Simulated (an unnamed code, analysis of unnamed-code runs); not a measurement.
## A defect in a sheet: V_Cl (site 1) in monolayer YCl3

We look for the structure, spin, formation energy and gap states of neutral V_Cl (site 1) in monolayer YCl3. Model: a cell of 32 host atoms with 1 Cl taken out.

Calculated with the unnamed code; plane-wave PAW DFT, PBE; supercells relaxed in a periodic cell with vacuum, the primitive cell and the final single points with the Coulomb interaction cut along the normal.

## (1) Set-up

The cell holds 31 atoms: 8 Y and 23 Cl. Cell: a = 13.959 Å, b = 13.959 Å, c = 33.000 Å, α = 90.0°, β = 90.0°, γ = 119.9°. It derives from YCl3 (YCl3 monolayer (from C2/m)), repeated 2×2×1. Vacuum lies along c. Nearest the centre at fractional (0.498, 0.498, 0.545): Y9 at 2.66 Å, Y18 at 2.66 Å, Cl6 at 3.47 Å, Cl5 at 3.80 Å, Cl4 at 3.80 Å, Cl20 at 3.80 Å, Cl13 at 3.80 Å, Cl31 at 3.98 Å.

Structure file:

```xyz
31
Lattice="13.9585 -0.0168 0.0000 -6.9537 12.1032 0.0000 0.0000 0.0000 33.0000" Properties=species:S:1:pos:R:3
Y     4.7853    0.2248   16.5000
Y    -2.1838    4.2638   16.5000
Cl   -0.0142   -0.0245   17.9989
Cl   -0.0028    4.5150   17.9981
Cl    3.9189    2.2421   17.9981
Cl    2.6156    4.5131   15.0011
Cl   -1.3175    2.2465   15.0019
Cl    2.6042   -0.0264   15.0019
Y     1.3084    6.2764   16.5000
Y    -5.6607   10.3154   16.5000
Cl   -3.4910    6.0271   17.9989
Cl   -3.4796   10.5666   17.9981
Cl    0.4421    8.2937   17.9981
Cl   -0.8612   10.5647   15.0011
Cl   -4.7943    8.2981   15.0019
Cl   -0.8726    6.0252   15.0019
Y    11.7645    0.2164   16.5000
Y     4.7954    4.2554   16.5000
Cl    6.9650   -0.0329   17.9989
Cl    6.9765    4.5066   17.9981
Cl   10.8982    2.2337   17.9981
Cl    9.5949    4.5047   15.0011
Cl    5.6618    2.2381   15.0019
Cl    9.5835   -0.0348   15.0019
Y     8.2877    6.2680   16.5000
Y     1.3186   10.3070   16.5000
Cl    3.4997   10.5582   17.9981
Cl    7.4213    8.2853   17.9981
Cl    6.1181   10.5563   15.0011
Cl    2.1849    8.2897   15.0019
Cl    6.1066    6.0168   15.0019
```

The cell's shortest repeat is 14.0 Å.

## (2) The perfect sheet

One layer is cut from the bulk crystal and relaxed, atoms and in-plane cell, with the Coulomb interaction cut along the normal so that the layer doesn't feel its images.

Contents of cell/input.yaml:

```yaml
crystal:
  lattice:
    - [6.900181, 0.0, 0.0]
    - [-3.430243, 5.987147, 0.0]
    - [0.0, 0.0, 26.970055]
  atoms:
    - { symbol: "Y", position: [0.705377, 0.037377, 0.5] }
    - { symbol: "Y", position: [0.037377, 0.705377, 0.5] }
    - { symbol: Cl, position: [0.0, 0.0, 0.5550621] }
    - { symbol: Cl, position: [0.3833346, 0.7413346, 0.5535016] }
    - { symbol: Cl, position: [0.7413346, 0.3833346, 0.5535016] }
    - { symbol: Cl, position: [0.742754, 0.742754, 0.4449379] }
    - { symbol: Cl, position: [0.0014194, 0.3594194, 0.4464984] }
    - { symbol: Cl, position: [0.3594194, 0.0014194, 0.4464984] }
  periodic: [true, true, false]
basis:
  ecutwfc: 420
  xc_grid: 2
hamiltonian:
  xc: pbe
kpoints:
  mp_grid: { grid: [6, 6, 1] }
scf:
  occupations: { method: fermi_dirac, width: 0.02 }
  max_iter: 80
relax:
  f_tol: 0.005
  max_steps: 60
  cell: {}
output:
  forces: true
checkpoint:
  write: "../cell.run"
  compress: false
  write_wavefunctions: false
  write_every: 100000
```

Command:

```console
> dft run input.yaml --threads 4 --pin off --max-ram 15073MiB --backend cpu --events-out ev --progress --plain --runs-dir out
```

Numbers of over 12 decimals in the logs are rounded to 6 here.

What it wrote:

```text
[... repeated set-up lines and file paths are left out, and long positions are rounded to six places ...]
Warning: crystal.periodic: the lattice vector that does not repeat stood 0.000° off the slab's normal, 26.970 Å along it as the deck builds it. [...]
crystal.periodic: the lattice vector that does not repeat stood 0.000° off the slab's normal, 26.970 Å along it as the deck builds it. [...]
Engine: dft, aarch64-unknown-linux-gnu
Pseudopotentials: kind: paw
Pseudopotential: Y, paw, valence charge 11, recommended cutoff 420 eV (normal), Y.paw
Pseudopotential: Cl, paw, valence charge 7, recommended cutoff 420 eV (normal), Cl.paw
Functional definition: PBE
  parameter kappa = 0.804
  parameter beta = 0.066725
  exchange = pbe_x(kappa = kappa, mu = beta*pi^2/3)
  correlation = pbe_c(beta = beta)
Crystal: 8 atoms, lattice volume = 1228.635 Å³
Basis set: ecut = 420 eV, 24027 PW (Γ), exchange–correlation on 96×96×400 points (8 copies of the dense FFT grid, shifted against one another)
Bands: 40, of which v1, the nominal top of the filled ones, is band 32 counted from 1 (31 counted from 0)
Symmetry: 4 space group operations
Space group: C2/m (ITA 12), of the structure as read, at distance tolerance 1.1e-4 Å
k-points: 13 of 36
Non-local potential: Y, projectors of the file, l = 0: 3, l = 1: 2, l = 2: 2, l = 3: 1
Non-local potential: Cl, projectors of the file, l = 0: 2, l = 1: 2, l = 2: 2
PAW form: soft (Blöchl's): semilocal exchange-correlation on the pseudo side does not see the compensation charge
PAW one-centre angular grid: Y, 590 points (default); XC on 64 Gauss nodes
PAW one-centre angular grid: Cl, 110 points (default); XC on 64 Gauss nodes
Initial density: superposition of atomic densities (neutral atoms: chi_scale 0, normalization atom), corrected by the library's trained network
Initial wavefunctions: pseudopotential atomic-orbital guess
Functional: x = pbe(κ = 0.804, μ = 0.219515), c = pbe(β = 0.066725)
SCF iter   1: F=—  HF=-14192.756429 eV  |F-HF|=—  |Δ(HF+E_count)|=         —  Δρ=3.59e-4  dr2=1.63e-3  ethr=1.77e-3  ⟨swp⟩=11.2  Hψ=3162  notcnv=0
preconditioner: auto → Resta (q_TF=auto, 1.667 Å⁻¹)  ε∞=1.6  [insulator: Δε(μ)=4.999 eV  Ē_g=9.860 eV  σ=0.020 eV  W_gap=1.00  n_scr=92 (ndim 8)  ℏωp=7.3 eV  f_vac=0.781  D(μ)=0.00/eV (n_scr^D=0)  ε∞_Penn≈1.6  vacuum switching on, ρ_ref=7.1e-3 e/Å³]
SCF iter   2: F=—  HF=-14192.756022 eV  |F-HF|=—  |Δ(HF+E_count)|=   4.08e-4  Δρ=1.75e-4  dr2=3.21e-4  ethr=2.55e-6  ⟨swp⟩=3.5  Hψ=1402  notcnv=0  defer=26
SCF iter   3: F=—  HF=-14192.756255 eV  |F-HF|=—  |Δ(HF+E_count)|=   2.33e-4  Δρ=8.60e-5  dr2=6.63e-5  ethr=5.02e-7  ⟨swp⟩=2.6  Hψ=951  notcnv=0  defer=26
[...]
relax step   5: F+E_penalty+E_count = -14192.84149476 eV  Δ(F+E_penalty+E_count) = -7.872e-5 eV  max|allowed force component| = 3.168e-3 eV/Å  Δτ_max = 0.0000 Å  P = -0.004 N/m  Ω = 1255.223 Å³  fix = [c, alpha, beta]  reactions: c -0.000 N/m; alpha -0.000, beta -0.000 N/m/rad  stress off target by 6.73e-3 N/m on what of the cell is left free  SCF on the basis re-selected at this cell (its energy is not comparable with the rows above)  (5 SCF iters)
basis re-selected at this cell: Δ(F+E_penalty+E_count) = -7.872e-5 eV, ΔP = +0.000 N/m vs the last step (what re-selecting the basis moved, of the pressure what is left beyond the Pulay correction that the steps carried, after the strain that the cell walked [...]
SCF converged after 5 iterations
Free energy (F): -14192.841495 eV
Harris-Foulkes:  -14192.841495 eV  (|F-HF|=5.12e-9)
Internal energy: -14192.841495 eV  (E = F + TS)
E sigma→0 (E₀):  -14192.841495 eV
Fermi energy:    -5.825689 eV
--- Per-component energies (eV) ---
  E_band       = -1123.382631
  E_kinetic    = 1573.534308
  E_local      = -55422.511998  (includes V_loc(G=0)·N_el)
  E_nonlocal   = 269.291400
  E_hartree    = 26837.196034
  E_xc         = -990.342138
  E_vxc        = -1131.121629  (∫ρ·V_xc dr)
  E_paw        = -9605.983204  (= ΣΔE_a)
  E_vpaw       = -86.967737  (= ΣTr[D̂ρ^β])
  E_aug_tail   = 0.000545  (compensation charges beyond the density's cutoff)
  E_ewald      = 23145.973558
  E_smearing   = -0.000000  (= −TS)
  E_closure    = -0.000000  (closes the sum)
  Σ components = -14192.841495   (vs F -14192.841495, Δ=0.00e0)
--- Forces (eV/Å), atoms counted from 1 ---
  atom   1  Y      0.00023994    -0.00013906     0.00000000
  atom   2  Y     -0.00023994     0.00013906     0.00000000
  atom   3  Cl    -0.00057646    -0.00099464    -0.00241855
  atom   4  Cl    -0.00123493     0.00155696    -0.00316803
  atom   5  Cl     0.00196485    -0.00029752    -0.00316803
  atom   6  Cl     0.00057646     0.00099464     0.00241855
  atom   7  Cl    -0.00196485     0.00029752     0.00316803
  atom   8  Cl     0.00123493    -0.00155696     0.00316803
  max |Σ_I F_I| component: 0.00e0 eV/Å
--- 2D stress c σ (N/m, compression-positive) ---
       -0.002340      -0.002542       0.000000
       -0.002542      -0.005253       0.000000
        0.000000       0.000000      -0.000000
  P = ½ c Tr σ = -0.0038 N/m
--- Relaxed structure (4 steps of the walk, 4 accepted, 1 SCFs on fresh bases) ---
  F+E_penalty+E_count = -14192.84149476 eV   max|allowed force component| = 3.168e-3 eV/Å   (the final SCF, on the basis selected at the relaxed cell)
  cell:  # Å, volume = 1255.2229 Å³
    - [6.979256, -0.00839215, 0]
    - [-3.476835, 6.051587, 0]
    - [0, 0, 29.740111461662]
  atoms:
    - { symbol: Y, position: [0.704632, 0.038122, 0.453429] }
    - { symbol: Y, position: [0.038122, 0.704632, 0.453429] }
    - { symbol: Cl, position: [-0.004057, -0.004057, 0.503829] }
    - { symbol: Cl, position: [0.371534, 0.746597, 0.503804] }
    - { symbol: Cl, position: [0.746597, 0.371534, 0.503804] }
    - { symbol: Cl, position: [0.746811, 0.746811, 0.403029] }
    - { symbol: Cl, position: [-0.003843, 0.371220, 0.403054] }
    - { symbol: Cl, position: [0.371220, -0.003843, 0.403054] }
```

Wall time 52 s (4 threads of Arm Neoverse V1, shared host); peak memory 1.9 GiB; 3.4 min of CPU time.

The in-plane vectors went from 6.900 and 6.900 Å, as in the bulk, to 6.979 and 6.979 Å; the layer is 3.00 Å thick between its outer atoms.

## (3) Does the sheet stay flat and symmetric?

The defect-free supercell is relaxed from atoms displaced by 0.08 Å at random. A buckling or a charge-density wave of the sheet itself would otherwise be counted to the defect.

Contents of pristine.relax/input.yaml:

```yaml
crystal:
  lattice:
    - [13.9585118253, -0.0167843072, 0.0]
    - [-6.9536694176, 12.1031737871, 0.0]
    - [0.0, 0.0, 15.0]
  atoms:
    - { symbol: "Y", position: [0.352316121, 0.019060879, 0.5] }
    - { symbol: "Y", position: [0.019060879, 0.352316121, 0.5] }
    - { symbol: Cl, position: [-0.0020282983, -0.0020282983, 0.5999265793] }
    - { symbol: Cl, position: [0.1857672228, 0.3732984187, 0.599876373] }
    - { symbol: Cl, position: [0.3732984187, 0.1857672228, 0.599876373] }
    - { symbol: Cl, position: [0.3734052983, 0.3734052983, 0.4000734207] }
    - { symbol: Cl, position: [-0.0019214187, 0.1856097772, 0.400123627] }
    - { symbol: Cl, position: [0.1856097772, -0.0019214187, 0.400123627] }
    - { symbol: "Y", position: [0.352316121, 0.519060879, 0.5] }
    - { symbol: "Y", position: [0.019060879, 0.852316121, 0.5] }
    - { symbol: Cl, position: [-0.0020282983, 0.4979717017, 0.5999265793] }
    - { symbol: Cl, position: [0.1857672228, 0.8732984187, 0.599876373] }
    - { symbol: Cl, position: [0.3732984187, 0.6857672228, 0.599876373] }
    - { symbol: Cl, position: [0.3734052983, 0.8734052983, 0.4000734207] }
    - { symbol: Cl, position: [-0.0019214187, 0.6856097772, 0.400123627] }
    - { symbol: Cl, position: [0.1856097772, 0.4980785813, 0.400123627] }
    - { symbol: "Y", position: [0.852316121, 0.019060879, 0.5] }
    - { symbol: "Y", position: [0.519060879, 0.352316121, 0.5] }
    - { symbol: Cl, position: [0.4979717017, -0.0020282983, 0.5999265793] }
    - { symbol: Cl, position: [0.6857672228, 0.3732984187, 0.599876373] }
    - { symbol: Cl, position: [0.8732984187, 0.1857672228, 0.599876373] }
    - { symbol: Cl, position: [0.8734052983, 0.3734052983, 0.4000734207] }
    - { symbol: Cl, position: [0.4980785813, 0.1856097772, 0.400123627] }
    - { symbol: Cl, position: [0.6856097772, -0.0019214187, 0.400123627] }
    - { symbol: "Y", position: [0.852316121, 0.519060879, 0.5] }
    - { symbol: "Y", position: [0.519060879, 0.852316121, 0.5] }
    - { symbol: Cl, position: [0.4979717017, 0.4979717017, 0.5999265793] }
    - { symbol: Cl, position: [0.6857672228, 0.8732984187, 0.599876373] }
    - { symbol: Cl, position: [0.8732984187, 0.6857672228, 0.599876373] }
    - { symbol: Cl, position: [0.8734052983, 0.8734052983, 0.4000734207] }
    - { symbol: Cl, position: [0.4980785813, 0.6856097772, 0.400123627] }
    - { symbol: Cl, position: [0.6856097772, 0.4980785813, 0.400123627] }
basis:
  ecutwfc: 420
  xc_grid: 2
hamiltonian:
  xc: pbe
kpoints:
  mp_grid: { grid: [1, 1, 1] }
scf:
  occupations: { method: fermi_dirac, width: 0.01 }
  max_iter: 80
output:
  forces: true
relax:
  f_tol: 0.015
  max_steps: 100
  random_displacement: { amplitude: 0.08, seed: 6212 }
```

What it wrote:

```text
[...]
Crystal: 32 atoms, lattice volume = 2532.384 Å³
Basis set: ecut = 420 eV, 49549 PW (Γ), exchange–correlation on 192×192×216 points (8 copies of the dense FFT grid, shifted against one another)
Bands: 160, of which v1, the nominal top of the filled ones, is band 128 counted from 1 (127 counted from 0)
Symmetry: 1 space group operations
k-points: 1
[...]
SCF iter   1: F=—  HF=-56770.705473 eV  |F-HF|=—  |Δ(HF+E_count)|=         —  Δρ=5.20e-4  dr2=7.14e-3  ethr=1.77e-3  ⟨swp⟩=7.0  Hψ=605  notcnv=0  defer=7
[...]
SCF iter   6: F=-56770.723047 eV  HF=-56770.723047 eV  |F-HF|=1.74e-7  |Δ(HF+E_count)|=   4.41e-6  Δρ=1.77e-6  dr2=1.39e-7  ethr=6.59e-10  ⟨swp⟩=2.0  Hψ=424  notcnv=0
SCF 1 converged in 6 iterations: F = -56770.723047 eV  dr2 = 1.39e-7
[...]
- { symbol: Cl, position: [-0.002111, -0.003174, 0.599831] }
    - { symbol: Cl, position: [0.185026, 0.372426, 0.600347] }
    - { symbol: Cl, position: [0.372172, 0.184041, 0.599793] }
    - { symbol: Cl, position: [0.372491, 0.372334, 0.400435] }
    - { symbol: Cl, position: [-0.002795, 0.184526, 0.400319] }
    - { symbol: Cl, position: [0.184860, -0.003749, 0.399609] }
    - { symbol: Y, position: [0.351596, 0.518023, 0.500470] }
    - { symbol: Y, position: [0.018360, 0.850889, 0.499765] }
    - { symbol: Cl, position: [-0.002887, 0.496770, 0.600228] }
    - { symbol: Cl, position: [0.185128, 0.871702, 0.599409] }
[...]
- { symbol: Y, position: [0.851890, 0.017939, 0.500417] }
    - { symbol: Y, position: [0.517992, 0.350974, 0.500305] }
[...]
- { symbol: Y, position: [0.851270, 0.517679, 0.500436] }
    - { symbol: Y, position: [0.518635, 0.851312, 0.500295] }
[...]
- { symbol: Cl, position: [0.873016, 0.684735, 0.600203] }
    - { symbol: Cl, position: [0.872363, 0.872009, 0.400353] }
    - { symbol: Cl, position: [0.497712, 0.684438, 0.400697] }
    - { symbol: Cl, position: [0.684612, 0.496798, 0.400562] }
[key lines of the parts left out:]
SCF converged after 6 iterations
Free energy (F): -56771.338099 eV
Fermi energy:    -2.203929 eV
```

Wall time 27 s (4 threads); peak memory 1.8 GiB.

At the zone centre alone the symmetric supercell lies within 1 meV an atom of the primitive cell's dense mesh.

It returns to the energy of the symmetric cell, so the symmetric sheet is kept as the host.

## (4) Band edges against the vacuum level

With the interaction cut along the normal, the potential far from the sheet is the zero of energy, so band edges and defect states of different cells share one scale, as long as a cell has no dipole along the normal.

Contents of host/input.yaml:

```yaml
crystal:
  lattice:
    - [6.9792559126, -0.0083921536, 0.0]
    - [-3.4768347088, 6.0515868935, 0.0]
    - [0.0, 0.0, 33.0]
  atoms:
    - { symbol: "Y", position: [0.7046322419, 0.0381217581, 0.5] }
    - { symbol: "Y", position: [0.0381217581, 0.7046322419, 0.5] }
    - { symbol: Cl, position: [-0.0040565965, -0.0040565965, 0.5454211724] }
    - { symbol: Cl, position: [0.3715344456, 0.7465968374, 0.5453983513] }
    - { symbol: Cl, position: [0.7465968374, 0.3715344456, 0.5453983513] }
    - { symbol: Cl, position: [0.7468105965, 0.7468105965, 0.4545788276] }
    - { symbol: Cl, position: [-0.0038428374, 0.3712195544, 0.4546016487] }
    - { symbol: Cl, position: [0.3712195544, -0.0038428374, 0.4546016487] }
  periodic: [true, true, false]
basis:
  ecutwfc: 420
  xc_grid: 2
hamiltonian:
  xc: pbe
kpoints:
  mp_grid: { grid: [2, 2, 1] }
  band_path: { path: [VBM, CBM], npoints: 1 }
scf:
  occupations: { method: fixed }
  max_iter: 80
output:
  forces: true
  eigenvalues: true
  write_potential: true
  volumetric_format: npy
```

What it wrote:

```text
[...]
Crystal: 8 atoms, lattice volume = 1392.811 Å³
Basis set: ecut = 420 eV, 27281 PW (Γ), exchange–correlation on 96×96×450 points (8 copies of the dense FFT grid, shifted against one another)
Bands: 40, of which v1, the nominal top of the filled ones, is band 32 counted from 1 (31 counted from 0)
Symmetry: 4 space group operations
[...]
k-points: 3 of 4
[...]
SCF iter   1: F=—  HF=-14192.834258 eV  |F-HF|=—  |Δ(HF+E_count)|=         —  Δρ=3.47e-4  dr2=1.61e-3  ethr=1.77e-3  ⟨swp⟩=6.3  Hψ=583  notcnv=0  defer=16
[...]
SCF iter   6: F=-14192.834544 eV  HF=-14192.834544 eV  |F-HF|=4.28e-8  |Δ(HF+E_count)|=   1.43e-6  Δρ=8.21e-7  dr2=1.80e-8  ethr=1.56e-10  ⟨swp⟩=28.7  Hψ=1338  notcnv=0
SCF 1 converged in 6 iterations: F = -14192.834544 eV  dr2 = 1.80e-8
[...]
NSCF: frozen V_eff on 13 k-points
[...]
WARN: The output density's exchange-correlation potential varies sharply where the density is thin. Do not read a vacuum level from v_tot or v_xc, or from such a field of the output density. [...]
SCF converged after 6 iterations
Free energy (F): -14192.834544 eV
[...]
Internal energy: -14192.834544 eV  (E = F + TS)
E sigma→0 (E₀):  -14192.834544 eV
Fermi energy:    -8.386608 eV
[...]
--- Forces (eV/Å), atoms counted from 1 ---
  atom   1  Y      0.00023313    -0.00013511     0.00000000
  atom   2  Y     -0.00023313     0.00013511    -0.00000000
  atom   3  Cl    -0.00035611    -0.00061444     0.00023309
  atom   4  Cl    -0.00101383     0.00117809    -0.00053735
  atom   5  Cl     0.00152621    -0.00029402    -0.00053735
  atom   6  Cl     0.00035611     0.00061444    -0.00023309
  atom   7  Cl    -0.00152621     0.00029402     0.00053735
  atom   8  Cl     0.00101383    -0.00117809     0.00053735
  max |Σ_I F_I| component: 0.00e0 eV/Å
--- Band table (eV) ---
[...]
[... further k-points left out ...]
```

Elapsed: 28 s, on 4 threads; peak memory 1.6 GiB; 1.8 min of CPU time.

In the SCF lines HF is the Harris–Foulkes energy and dr2 the Hartree energy of the density residual, in eV; the loop may stop once dr2 is under the threshold and the program's other checks hold. Hψ counts applications of the Hamiltonian.

The band edges were searched for over the zone, on the density of this mesh. The valence top lies 8.39 eV and the conduction bottom 3.27 eV below the vacuum level: a gap of 5.12 eV.

(Part 1 of 3 ends here.)

[Logs are printed without paths, hosts, clocks, repeated set-up lines and the standing remarks that a program may print on its own settings, such as how far it seeks lower states.]

[Hosts, paths, dates, database ids (printed as entryN), source tags and the programs' standing remarks are cut or masked in the printed files.]

[Maps of the electrostatic potential energy from the unnamed code leave out the sawtooth potential of an applied field or a dipole correction, so their vacuum need not be flat.]
